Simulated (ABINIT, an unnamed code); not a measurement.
# CsCdF3 (Pm-3m): Bethe-Salpeter spectra with ABINIT, part 3 of 3

Wanted: excitons and ε₂ of CsCdF3 (Pm-3m), with cost.

ABINIT 10.8.3 and the unnamed code; LDA and many-body steps on it, plane waves. Known limits of the many-body steps: not at the basis limit; d shell near the gap, gap tends to lie low; no spin-orbit coupling; coarse k mesh; bindings not settled in the k mesh.

So far. Step 12 (Empty states on the mesh, 4×4×4 mesh, 42 bands): On this mesh the gap is 3.296 eV.

## 14. Screening cutoff above the file's

Level of this step: Bethe-Salpeter equation on LDA with a scissors shift, plane waves, norm-conserving pseudopotentials (ABINIT).

The input, run.abi:

```
acell 3*1.0 Angstrom
rprim 
  4.486810680000 0.000000000000 0.000000000000
  0.000000000000 4.486810680000 0.000000000000
  0.000000000000 0.000000000000 4.486810680000
ntypat 3
znucl 55 48 9
natom 5
typat 1 2 3 3 3
xred 
  0.000000000000 0.000000000000 0.000000000000
  0.500000000000 0.500000000000 0.500000000000
  0.000000000000 0.500000000000 0.500000000000
  0.500000000000 0.000000000000 0.500000000000
  0.500000000000 0.500000000000 0.000000000000
pp_dirpath "pseudos"
pseudos "Cs.upf, Cd.upf, F.upf"
ecut 47
ngkpt 2 2 2
nshiftk 1
shiftk 0 0 0
kptopt 1
chksymbreak 0
istwfk *1
occopt 1
irdwfk 1
optdriver 99
bs_calctype 1
mbpt_sciss 3.482 eV
bs_loband 18
nband 27
bs_exchange_term 1
bs_coulomb_term 11
bs_coupling 0
bs_algorithm 1
bs_freq_mesh 0 11 0.1 eV
zcut 0.15 eV
ecuteps 10.8
ecutwfn 23.5
inclvkb 2
irdscr 1
indata_prefix "in"
outdata_prefix "out"
tmpdata_prefix "tmp"
```

Started as:

```bash
> OMP_NUM_THREADS=1 mpirun -n 4 abinit run.abi > log
```

Numbers of over 12 decimals in the logs are rounded to 6 here.

Output:

```text
.Version 10.8.3 of ABINIT. v10.8.2 released Aug 2026.

 Symmetries : space group Pm -3 m (#221); Bravais cP (primitive cubic)
[... echo of the input left out ...]
== DATASET  1 ==================================================================
-   mpi_nproc: 4, omp_nthreads: 1 (-1 if OMP is not activated)

--- !DatasetInfo
iteration_state: {dtset: 1, }
dimensions: {natom: 5, nkpt: 4, mband: 27, nsppol: 1, nspinor: 1, nspden: 1, mpw: 3362, }
cutoff_energies: {ecut:  23.5, pawecutdg:  -1.0, }
electrons: {nelect:   5.00000000E+01, charge:   0.00000000E+00, occopt:   1.00000000E+00, tsmear:   1.00000000E-02, }

 Exciton: Calculation of dielectric properties by solving the Bethe-Salpeter equation
 in frequency domain and reciprocal space on a transitions basis set.
 Based on a program developed by L. Reining, V. Olevano, F. Sottile,
 S. Albrecht, and G. Onida. Incorporated in ABINIT by M. Giantomassi.

.Using double precision arithmetic ; gwpc =  8

[... cell and pseudopotentials left out ...]
--------------------------------------------------------------------------------

 ==== K-mesh for the wavefunctions ====
 Number of points in the irreducible wedge :     4
[... list of points left out ...]
 Together with 48 symmetry operations and time-reversal symmetry
 yields     8 points in the full Brillouin Zone.

 ==== Q-mesh for the screening function ====
 Number of points in the irreducible wedge :     4
[... list of points left out ...]
 Together with 48 symmetry operations and time-reversal symmetry
 yields     8 points in the full Brillouin Zone.

 vcoul_init : cutoff-mode = AUXILIARY_FUNCTION
 q-points for optical limit:   1
     1)      0.000010    0.000020    0.000030
 setmesh: FFT mesh size selected  =    25x   25x   25
          total number of points  =        15625
[...]
average of density, n =  0.081982
 r_s =    1.4280
 omega_plasma =   27.6195 [eV]

. Writing resonant excitonic Hamiltonian on file out_BSR; file size=   0.00 [Gb].
 Direct diagonalization of the resonant excitonic Hamiltonian, Matrix size= 128
. Using LAPACK sequential version.
 Excitonic eigenvalues in eV up to n=   32
   6.05973   6.06049   6.06112   6.39771   6.39931   6.40068   7.72091   7.72219
   8.28679   8.28680   8.28689   8.29646   8.29655   8.29656   8.36737   8.56141
   8.56142   8.76265   8.76660   8.76920   8.77413   8.78247   8.78471   8.95248
   8.97878   8.98975   9.01542   9.16369   9.16395   9.16414   9.20158   9.29670

 First excitonic eigenvalue=    6.06 [eV]
 Last  excitonic eigenvalue=   13.71 [eV]

 GW  direct gap       7.65  0.00 [eV]
 EXC direct gap       6.06  0.00 [eV]
 EXC binding energy   1.59  0.00 [eV]

 Excitonic eigenvalues up to the GW energy gap [eV]
  1 (  6.06  0.00)
  2 (  6.06  0.00)
  3 (  6.06  0.00)
  4 (  6.40  0.00)
  5 (  6.40  0.00)
  6 (  6.40  0.00)

 Macroscopic dielectric function:
 omega [eV] <KS_RPA_nlf>  <GW_RPA_nlf>  <BSE>
   0.0000   1.5366   0.0000   1.3352   0.0000   1.4289   0.0000
   0.1000   1.5368   0.0006   1.3352   0.0001   1.4290   0.0003
   0.2000   1.5373   0.0011   1.3353   0.0002   1.4292   0.0005
[...]
0.8000   1.5490   0.0048   1.3377   0.0009   1.4343   0.0021
   0.9000   1.5524   0.0055   1.3383   0.0011   1.4358   0.0023

 Writing KS-RPA macroscopic dielectric function without local fields to file: out_RPA_NLF_MDF
 Writing GW-RPA macroscopic dielectric function without local fields to file: out_GW_NLF_MDF
 Writing EXC Macroscopic dielectric function to file: out_EXC_MDF

== END DATASET(S) ==============================================================
================================================================================

 -outvars: echo values of variables after computation  --------
           etotal      0.0000000000E+00
            nband          27
             nkpt           4
          spgroup         221
 [... the other variables as echoed above ...]

 Calculation completed.
```

The run ended normally, though the input holds a fault or crude settings.

The fault put into this input: screening cutoff above the file's.

## 15. The runs together

```tsv
run	mesh	transitions	broadening (eV)	direct gap (eV)	lowest state (eV)	binding (eV)	mesh cell's term (eV)	tallest peak (eV)	height
excitons	2×2×2	408	0.15	7.655	6.048	1.606	1.703	6.00	4.25
triplet (no exchange term)	2×2×2	144	0.15	7.655	6.025	1.630	1.703	-	-
beyond Tamm-Dancoff	2×2×2	144	0.15	7.655	6.060	1.595	1.703	6.10	4.09
model screening	2×2×2	408	0.15	7.655	-	-	1.674	6.10	4.57
denser, shifted k mesh (4×4×4)	4×4×4	2688	0.15	7.821	-	-	0.837	8.10	2.91
denser, shifted k mesh (4×4×4)	4×4×4	2688	0.15	7.821	-	-	0.837	8.10	2.91
```

## 16. What came out

```yaml
excitons: lowest state 6.048 eV (not settled in the k mesh)
triplet_no_exchange_term: lowest state 6.025 eV (not settled in the k mesh)
beyond_tamm_dancoff: lowest state 6.060 eV (not settled in the k mesh)
model_screening: tallest peak 6.1 eV
denser_shifted_k_mesh_4x4x4: tallest peak 8.1 eV
denser_shifted_k_mesh_4x4x4: tallest peak 8.1 eV
```

What this shows: On the 2×2×2 mesh the lowest exciton lies at 6.048 eV, 1.606 eV below the direct gap; one cell of the mesh carries a screened Coulomb term of 1.70 eV, so this binding is not shown settled. The rigid shift leaves the direct gap −0.16 eV from the G0W0 value, so all exciton energies with it are off by about as much; bindings are little touched. Triplet (no exchange term), against «excitons (2×2×2)»: the lowest state moves by −0.024 eV (keys changed: bs_loband, nband, bs_exchange_term and bs_freq_mesh). Triplets are dark. Beyond Tamm-Dancoff, against «excitons (2×2×2)»: the lowest state moves by +0.012 eV (keys changed: bs_loband, nband, bs_coupling and bs_freq_mesh). Model screening, against «excitons (2×2×2)»: the tallest peak goes from 6.00 eV to 6.10 eV (keys changed: bs_coulomb_term, bs_algorithm, irdscr, mdf_epsinf, irdden, bs_haydock_niter and bs_haydock_tol). Denser, shifted k mesh (4×4×4), against «model screening (2×2×2)»: the tallest peak goes from 6.10 eV to 8.10 eV (keys changed: ngkpt, shiftk, kptopt, bs_loband, ecuteps and the band window). Denser, shifted k mesh (4×4×4), against «denser, shifted k mesh (4×4×4)»: the tallest peak stays. For «beyond Tamm-Dancoff» the program prints the energy to 0.01 eV alone, so further digits and smaller shifts mean nothing. A rigid shift treats all transitions alike. In the G0W0 table the openings from the upper filled bands to the empty bands at the same k run from +3.13 to +3.64 eV (median +3.21), where the shift is +3.48 eV, so peaks stand off by such differences. Lines within a few meV of each other can be one level split by numerical noise, or distinct levels. Screening is static and electronic alone, and only transitions inside the band window count. The 2×2×2 mesh is coarse for this cell, which bears on the long-range parts of exchange and screening. A d shell, filled or nearly so, lies near the gap. One-shot GW converges very slowly in bands there, not always from below, and on a semilocal start the gap tends to come out low; starts rich in exact exchange can overshoot instead. The many-body steps are scalar-relativistic: spin-orbit coupling is not in them.

[Paths, hosts, dates, memory and timing lines, banners, echoed tables and standing remarks are left out of the program output.]

[Logs are printed without paths, hosts, clocks, repeated set-up lines and the standing remarks that a program may print on its own settings, such as how far it seeks lower states.]

[Runs of the session that timed out or met a known fault of the program may be left out.]

[Hosts, paths, dates, database ids (printed as entryN), source tags and the programs' standing remarks are cut or masked in the printed files.]

[G0W0 gaps are taken among the corrected bands and points alone; a level outside them can change the order at an edge.]

[Where the unnamed code stands beside ABINIT at settings called matched, ABINIT's density can come from a denser mesh and the files from another edition; pairs whose starting gaps differed by over 0.03 eV were left out, so agreement reads better than it is.]
